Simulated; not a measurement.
Entries from a set of simulations; values are calculated unless marked as measured.

```
! title: NaCl: electron–phonon couplings between band-edge states
! method: DFT PBE, scalar-relativistic, plane waves, norm-conserving pseudopotentials
! program: unnamed code
! settings of one run: cutoff 1197.3 eV, 6×6×6 k-mesh, Fermi-Dirac occupations, smearing width 0.03 eV, window half width 3.58 eV
! cost: 3 runs, 17 s in all on 8 threads of Arm Neoverse V1, shared host (the runs of this entry)
! notes: The database entry behind the starting cell differs from later determinations by our own check (an axis about 0.4 % short against later determinations). The program’s warnings: eigensolver not converged. The cell is held at the given size, where this functional leaves a pressure of 1.0 GPa; gaps, masses and elastic constants belong to that cell. Without spin–orbit coupling the valence top is threefold; the coupling would split off one band and change the heavy-hole masses.
! valence band, from Γ to Γ–L at 0.33, optical mode at 252 cm⁻¹: |D| = 6.69 eV/Å, |g| = 226 meV
! valence band, from Γ to Γ–L at 0.33, acoustic mode at 76 cm⁻¹: |D| = 0.354 eV/Å, |g| = 21.8 meV
! valence band, from Γ to Γ–L at 0.33, acoustic mode at 49 cm⁻¹: |D| = 0.178 eV/Å, |g| = 13.6 meV
! valence band, from Γ to Γ–L at 0.33, optical mode at 164 cm⁻¹: |D| = 0.169 eV/Å, |g| = 7.08 meV
CELL_PARAMETERS angstrom
0.00000 2.81000 2.81000
2.81000 0.00000 2.81000
2.81000 2.81000 0.00000
ATOMIC_POSITIONS crystal
Na 0.00000 0.00000 0.00000
Cl 0.50000 0.50000 0.50000
```

[Launcher and loader lines and one remark on files are left out of these logs.]

[Logs are printed without paths, hosts, clocks, repeated set-up lines and the standing remarks that a program may print on its own settings, such as how far it seeks lower states.]

[Hosts, paths, dates, database ids (printed as entryN), source tags and the programs' standing remarks are cut or masked in the printed files.]
